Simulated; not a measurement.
# Charge state −1 of O_i (8-fold void) in Al2O3 (R-3c), part 2 of 2

How does the lattice of Al2O3 (R-3c) respond to O_i (8-fold void) at charge −1, and which states lie at the filling edge? The model is a cell of 80 host atoms with 1 O put in.

Plane-wave PAW DFT, LDA; relaxation and single points of a defect supercell at fixed charge in a uniform background.

So far: Set-up; Relaxing the atoms, LDA.

## Step 3: Single point on the relaxed structure

Level of this step: plane-wave PAW DFT, LDA; single point of a charged defect supercell on the structure relaxed with LDA.

Defect states can disperse in a cell of this size, so the energy is taken again at a 2×2×2 shifted mesh, on the relaxed structure. This run also reports how far each state near the gap is spread, and the spin density at the nuclei.

The sampling is now a 2×2×2 shifted mesh.

qm1_M1.point/input.yaml

```yaml
crystal:
  checkpoint: "../qm1_M1.relax.run"
  host: checkpoint
total_charge: -1
basis:
  ecutwfc: 420
  xc_grid: 2
hamiltonian:
  xc: lda
kpoints:
  mp_grid: { grid: [2, 2, 2], shift: [0.5, 0.5, 0.5] }
magnetization:
  spin_polarized: true
  initial_magnetization: 1
  spin_locking: { lock_magnetization: hard }
scf:
  occupations: { method: fermi_dirac, width: 0.01 }
  max_iter: 80
output:
  forces: true
  eigenvalues: true
  charged_corrections:
    epsilon: [3.25, 3.25, 3.21]
    static_epsilon: [9.37, 9.37, 11.31]
    defect_position: [0.494839, 0.495925, 0.009237]
  eigenstates: { localisation: true }
  populations: true
  efg: {}
  band_densities: [{ bands: [v1, v1] }, { bands: [c1, c1] }]
  write_density: true
  write_potential: true
  volumetric_format: npy
checkpoint:
  write: "../qm1_M1.point.run"
  compress: false
  write_wavefunctions: false
  write_every: 100000
```

On the command line:

```
$ dft run input.yaml --threads 4 --pin off --max-ram 6594MiB --backend cpu --events-out ev --progress --plain --runs-dir out
```

Numbers of over 12 decimals in the logs are rounded to 6 here.

The program printed:

```text
[...]
crystal.checkpoint: the structure is that of <dir>, a `relax` run, at its step 8: its result, under lda at a charge of -1 e; 81 atoms read, 1 with a starting moment; this run starts in the magnetic order that was found there; [...]
[...]
Crystal: 81 atoms, lattice volume = 665.881 Å³
Basis set: ecut = 420 eV, 12965 PW (Γ), exchange–correlation on 144×144×144 points (8 copies of the dense FFT grid, shifted against one another)
Bands: 277, of which v1, the nominal top of the filled ones, is band 196 counted from 1 (195 counted from 0)
Symmetry: 1 space group operations
[...]
k-points: 4 of 8 (time reversal used)
[...]
Starting moments: Σ|m| = 1 μB on 1 of 81 sites
[...]
SCF iter   1: F=—  HF=-43765.130362 eV  |F-HF|=—  |Δ(HF+E_count)|=         —  Δρ=5.98e-2 (↑5.89e-2 ↓5.98e-2)  dr2=8.67e1  dr2_m=3.81e-1  M=1.000 μB ∫|m|=1.045 μB  β_m=0.30  ethr=3.10e-3  ⟨swp⟩=7.0  Hψ=10339  notcnv=0  defer=203
[...]
SCF iter  10: F=-43736.051719 eV  HF=-43736.051719 eV  |F-HF|=3.16e-8  |Δ(HF+E_count)|=   8.64e-7  Δρ=2.21e-6 (↑2.12e-6 ↓2.21e-6)  dr2=8.92e-8  dr2_m=9.35e-10  M=1.000 μB ∫|m|=1.077 μB  ethr=2.56e-11  ⟨swp⟩=20.8  Hψ=21878  notcnv=0
SCF 1 converged in 10 iterations: F = -43736.051719 eV  dr2 = 8.92e-8
[...]
SCF converged after 10 iterations
Stability checked in part: among states of this total moment the steps that led to this state did not find it unstable. No probe was made; neither looks for a lower state of another moment (fixed_total_moment; see scf.lower_state_search)
Magnetization: 1.0000 μB (196.0000 up, 195.0000 down)
Absolute magnetization: 1.0781 μB (∫|ρ↑−ρ↓|, with the PAW one-centre terms)
[...]
Per-site moments (μB) at R_I (Å): [(-0.000402161, 0.759634), (-6.298492342476672e-5, 0.753897), (-1.468639598603912e-5, 0.757264), [... 78 left out ...]
Free energy (F): -43736.051719 eV
[...]
Internal energy: -43736.051719 eV  (E = F + TS)
E sigma→0 (E₀):  -43736.051719 eV
Fermi energy:    10.286858 (↑ 12.145162, ↓ 10.286858) eV
[...]
--- Forces (eV/Å), atoms counted from 1 ---
  atom   1  Al     0.00266573    -0.00405533     0.00505460
  atom   2  Al    -0.00120630    -0.00449446    -0.00757150
  [... 7 atoms left out ...]
  atom  10  O      0.00901297     0.02755442    -0.00661542
  [... 1 atom left out ...]
  atom  12  Al     0.00138807    -0.00253862    -0.00013154
  [... 15 atoms left out ...]
  atom  28  O      0.00559802     0.00941596    -0.00165928
  [... 7 atoms left out ...]
  atom  36  O      0.00167537    -0.00277329    -0.00613925
  [... 10 atoms left out ...]
  atom  47  O     -0.00442231     0.00929139    -0.00662959
  [... 11 atoms left out ...]
  atom  59  O     -0.00867979    -0.01726267     0.00097373
  [... 3 atoms left out ...]
  atom  63  Al    -0.00539759    -0.01514931     0.00904412
  [... 11 atoms left out ...]
  atom  75  O      0.00019364    -0.01995834     0.00356834
  [... 5 atoms left out ...]
  atom  81  O     -0.00428541     0.01528554     0.01798125
  max |Σ_I F_I| component: 1.38e-5 eV/Å
--- PAW observables at the nuclei: V_zz in 10²¹ V/m², potentials from the cell's mean, atoms counted from 1 ---
  atom   1  Al V_zz =    -0.621711   η = 0.4899   by run symmetry: allowed
            electrostatic potential = -1232.362330 V   contact ρ = 9978.488637 e/Å³   contact ρ_s (e/Å³): all electrons -0.019296, valence -0.019741
  [... 16 lines on atoms farther from the defect left out ...]
  atom  10  O  V_zz =    +2.216766   η = 0.5821   by run symmetry: allowed
[...]
atom  12  Al V_zz =    -2.369693   η = 0.3008   by run symmetry: allowed
[...]
atom  28  O  V_zz =    -5.617547   η = 0.4275   by run symmetry: allowed
[...]
atom  36  O  V_zz =    -5.408818   η = 0.5011   by run symmetry: allowed
[...]
atom  47  O  V_zz =    -5.532597   η = 0.4761   by run symmetry: allowed
[...]
atom  59  O  V_zz =    -5.721793   η = 0.4357   by run symmetry: allowed
[...]
atom  63  Al V_zz =    -1.973078   η = 0.3019   by run symmetry: allowed
[...]
atom  75  O  V_zz =    +2.260929   η = 0.8228   by run symmetry: allowed
[...]
atom  81  O  V_zz =   +18.260408   η = 0.5296   by run symmetry: allowed
[...]
F Makov-Payne    = n/a  (the rows are of the electrons' constant alone; dft place-levels tells what screens the charge)
[...]
--- Band table (eV; the first three rows and the last of 8) ---
[...]
[... further k-points left out ...]
--- Löwdin populations: 81 sites ---
  site symbol       q [e]    m [muB]
     0     Al      1.7457    -0.0028
     1     Al      1.7463    -0.0002
  [... 7 atoms left out ...]
     9      O      6.7205     0.1514
  [... 1 atom left out ...]
    11     Al      1.7491    -0.0111
  [... 15 atoms left out ...]
    27      O      6.7793     0.0125
  [... 7 atoms left out ...]
    35      O      6.7772     0.0164
  [... 10 atoms left out ...]
    46      O      6.7779     0.0167
  [... 11 atoms left out ...]
    58      O      6.7787     0.0167
  [... 3 atoms left out ...]
    62     Al      1.7498    -0.0105
  [... 11 atoms left out ...]
    74      O      6.7289     0.1284
  [... 5 atoms left out ...]
    80      O      6.5784     0.6650
  spilling = 0.008284 (of n_electrons = 391.000000)
--- Band densities, each state counted as filled ---
  window                                       electrons  max residual (eV)  cut levels
  bands: [v1, v1]                    1.000000 + 1.000000             1.8e-4           0
  bands: [c1, c1]                    1.000000 + 1.000000             1.7e-4           0
```

Wall time 2.1 min (4 threads of Arm Neoverse V2, shared host); peak memory 3.8 GiB; 7.8 min of CPU time.

Under LDA at a 2×2×2 shifted mesh the largest force component on this structure is 0.03 eV/Å.

From eigenstates.tsv, first k-point; energies on the run's zero. The participation number counts the atoms that a state is spread over, of 81; bands count from 0.

| spin | band | energy (eV) | occupation | participation | largest share on | share |
| --- | --- | --- | --- | --- | --- | --- |
| down | 189 | 7.601 | 1.00 | 39.2 | O50 | 0.05 |
| down | 190 | 7.614 | 1.00 | 42.0 | O59 | 0.05 |
| down | 191 | 7.756 | 1.00 | 47.4 | O47 | 0.04 |
| down | 192 | 7.782 | 1.00 | 43.5 | O59 | 0.05 |
| down | 193 | 8.906 | 1.00 | 6.9 | O81 | 0.32 |
| down | 194 | 10.102 | 1.00 | 2.9 | O81 | 0.56 |
| down | 195 | 10.503 | 0.00 | 2.7 | O81 | 0.57 |
| down | 196 | 14.573 | 0.00 | 79.2 | O6 | 0.01 |
| down | 197 | 15.996 | 0.00 | 77.8 | O6 | 0.02 |
| down | 198 | 16.919 | 0.00 | 63.4 | Al41 | 0.02 |
| down | 199 | 16.979 | 0.00 | 56.0 | O39 | 0.03 |
| up | 190 | 7.609 | 1.00 | 41.1 | O59 | 0.05 |
| up | 191 | 7.736 | 1.00 | 48.2 | O47 | 0.04 |
| up | 192 | 7.769 | 1.00 | 43.7 | O59 | 0.05 |
| up | 193 | 8.636 | 1.00 | 8.0 | O81 | 0.28 |
| up | 194 | 9.315 | 1.00 | 3.6 | O81 | 0.48 |
| up | 195 | 9.723 | 1.00 | 3.2 | O81 | 0.53 |
| up | 196 | 14.565 | 0.00 | 79.2 | O6 | 0.01 |
| up | 197 | 15.989 | 0.00 | 77.9 | O6 | 0.02 |
| up | 198 | 16.916 | 0.00 | 63.3 | Al41 | 0.02 |
| up | 199 | 16.976 | 0.00 | 56.0 | O39 | 0.04 |
| up | 200 | 17.043 | 0.00 | 73.0 | Al44 | 0.03 |

Under LDA at the first k-point of a 2×2×2 shifted mesh, the highest filled state is spin down, spread over 3 of 81 atoms, and the lowest empty one, 0.40 eV above it, is spin down, spread over 3 of 81 atoms.

Valence electrons by atom (Löwdin), nearest atoms first, with the excess over far atoms of the same element, which can also hold differences between inequivalent host sites (the log counts sites from 0):

| atom | distance from the centre (Å) | electrons | excess |
| --- | --- | --- | --- |
| O81 | 0.05 | 6.578 | -0.201 |
| Al63 | 1.77 | 1.750 | 0.003 |
| Al12 | 1.79 | 1.749 | 0.003 |
| O10 | 2.08 | 6.720 | -0.059 |
| O75 | 2.17 | 6.729 | -0.051 |
| O47 | 2.18 | 6.778 | -0.002 |
| O28 | 2.22 | 6.779 | 0.000 |
| O59 | 2.24 | 6.779 | -0.001 |

The largest moments in the atoms' spheres: O81 0.54, O10 0.14, O75 0.12, O59 0.01, O47 0.01, O36 0.01 μB.

Isotropic hyperfine couplings from the contact spin densities (Fermi contact term with core polarisation, no dipolar part), the largest:

| atom | isotope | distance from the centre (Å) | contact spin density (e/Å³) | A (MHz) |
| --- | --- | --- | --- | --- |
| O10 | 17O | 2.08 | 0.470 | -42.3 |
| O75 | 17O | 2.17 | 0.411 | -36.9 |
| Al12 | 27Al | 1.79 | -0.132 | -22.7 |
| Al63 | 27Al | 1.77 | -0.121 | -21.0 |
| O81 | 17O | 0.05 | 0.169 | -15.2 |
| Al23 | 27Al | 3.61 | 0.0364 | 6.3 |
| Al52 | 27Al | 3.67 | 0.0295 | 5.1 |
| Al1 | 27Al | 2.69 | -0.0193 | -3.3 |
| Al74 | 27Al | 2.85 | -0.0172 | -3.0 |
| O7 | 17O | 4.57 | 0.0283 | -2.5 |

Spin density in the ac plane at fractional y = 0.496, through the centre, with atoms of O within 0.45 Å of it.

Ten even steps from '_' (0.0 e/Å³) to '@' (1.2 e/Å³), each cell a mean:
```
____________________________::@@**..______________________
______________________________..--..______________________
________________________________________....______________
__________________________________________________________
__________________________________________________________
__________________________________________________________
__________________________________________________________
__________________________________________________________
__________________________________________________________
__________________________________________________________
__________________________________________________________
__________________________________________________________
__________________________________________________________
__________________________________________________________
__________________________________________________________
__________________________________________________________
__________________________________________________________
__________________________________________________________
__________________________________________________________
__________________________________________________________
______________..::________________________________________
________________::______....______________________________
________________________--%%--____________________________
________________________..**##==..________________________
```
Columns run along a (10.2 Å), rows up along c (10.2 Å). Atoms in or near the plane, at fractional coordinates: O at (0.26, 0.14), O at (0.28, 0.63), O at (0.22, 0.38), O at (0.22, 0.88), O at (0.78, 0.12), O at (0.78, 0.62), O at (0.72, 0.37), O at (0.74, 0.86), O at (0.50, 0.00).

Electrostatic potential energy in the ac plane at fractional y = 0.496, through the centre, with atoms of O within 0.45 Å of it. With pseudopotentials it is smooth inside the atoms' cores, unlike the true potential.

Ten even steps from '0' (-31 eV) to '9' (14 eV), each cell a mean:
```
99998778875565102898888765689
99998313775556656998436755567
89999500376555689999400475556
79999851278755689999720277556
89999987789987789999986589877
89999998899999889999998999998
88899988899999888999988999998
76678843699999876789635899998
75556720059999865568500289999
86555761017999975556730049999
98755687447999997656785359999
99987788877899999877888878999
99998778865678999998788766689
99998313775556899995126755568
89999400376555799997101675556
89999851278655789999621487556
89999998789987889999987899877
89999998999999899999988999998
88899878999999888999988999998
76678512699999866789635899998
75557610179999865568500389999
86555751159987775556830059999
98655688679951256556885359999
99987789888861005777888878999
```
Columns run along a (10.2 Å; values clipped at the 3rd and 97th percentile), rows up along c (10.2 Å). Atoms in or near the plane, at fractional coordinates: O at (0.26, 0.14), O at (0.28, 0.63), O at (0.22, 0.38), O at (0.22, 0.88), O at (0.78, 0.12), O at (0.78, 0.62), O at (0.72, 0.37), O at (0.74, 0.86), O at (0.50, 0.00).

Valence density in the ac plane at fractional y = 0.496, through the centre, with atoms of O within 0.45 Å of it. It is the smooth field of the valence electrons, not physical close to the nuclei.

Ten even steps from '_' (0.0 e/Å³) to '@' (6.9 e/Å³), each cell a mean:
```
__________....____________::**##--________________________
________..--++--..__________..::..____..::--::____________
__________::**##--..____________________--****::__________
____________::++--..____________________..==**==..________
______________....________________________..::::..________
__________________________________________________________
__________________________________________________________
__________..::--::______________________..--::..__________
__________..==%%##::____________________::**%%==..________
____________..++##++..____________________--####::________
______________..::::..______________________::--::________
__________________________________________________________
__________....________________________....________________
________..--++--..____________________::====..____________
__________::####--..__________________..++%%++..__________
____________::++--..____________________..==++::__________
______________....________________________......__________
__________________________________________________________
__________....____________________________________________
__________::====..______________________..--::..__________
__________::++%%++..____________________::**##==..________
____________::++++::______....__________..--##**::________
______________......____..==++::____________::--::________
________________________..**@@##::________________________
```
Columns run along a (10.2 Å), rows up along c (10.2 Å). Atoms in or near the plane, at fractional coordinates: O at (0.26, 0.14), O at (0.28, 0.63), O at (0.22, 0.38), O at (0.22, 0.88), O at (0.78, 0.12), O at (0.78, 0.62), O at (0.72, 0.37), O at (0.74, 0.86), O at (0.50, 0.00).

From the caveats of place-levels on the LDA run of this state at a 2×2×2 shifted mesh, each cut to its opening words:

- charge −1 (1 μB): how wide its charge is, is not read beside other atoms or cores, and a band state would take no correction
- charge −1 (1 μB): its displacements don't fall off away from the defect: farther atoms stand 0.021 Å off the host's places
- charge −1 (1 μB): it set out from the moments of a save, which an earlier run chose

## Step 4: What came out

```yaml
charge: −1
total_moment: 1.00 μB, locked in the input
energy_gained_in_the_first_finished_relaxation_of_this_state_as_set_up: 4.91 eV, from the start as set up
largest_displacement_from_the_places_given_at_the_start: 0.28 Å
neighbours_of_o81: Al 1.77, Al 1.78, O 2.11, O 2.14, O 2.21, O 2.22, O 2.23, O 2.23 Å
highest_filled_state_at_the_first_k_point: spin down, spread over 3 of 81 atoms
lowest_empty_state_at_the_first_k_point: 0.40 eV above it, spin down, spread over 3 of 81 atoms
largest_moment_in_an_atom_s_sphere: 0.54 μB on O81
largest_contact_hyperfine_coupling: -42 MHz (17O, O10)
```

What this shows: At charge −1 the cell relaxes by 4.91 eV from its start (a figure that depends in part on that start) in its first finished relaxation; after the last one (LDA) atoms stand up to 0.28 Å from the places given at the start; at the first k-point the highest filled state is spread over 3 of 81 atoms and the lowest empty one lies 0.40 eV above it. place-levels (LDA) holds charge −1 at 1 μB, and puts (0/−1) at 2.35 eV (no change of the lowest state) and (−1/−2) at 2.12 eV (no change of the lowest state) above the valence top, with a gap of 6.43 eV. The energy fell by 4.906 eV from the randomly displaced start; against the sites as typed, O59 ends farthest off, by 0.28 Å, once the mean shift is taken out. Keep in mind: LDA makes the gap too small and tends to spread out bound carriers.

[Logs are printed without paths, hosts, clocks, repeated set-up lines and the standing remarks that a program may print on its own settings, such as how far it seeks lower states.]

[Hosts, paths, dates, database ids (printed as entryN), source tags and the programs' standing remarks are cut or masked in the printed files.]

[A defect's name tells the site on which it was built; relaxed atoms can leave that site.]

[For some hosts the program warned that the k-mesh of the response run may be too coarse for force constants and the static dielectric constant; such warnings are not shown here.]
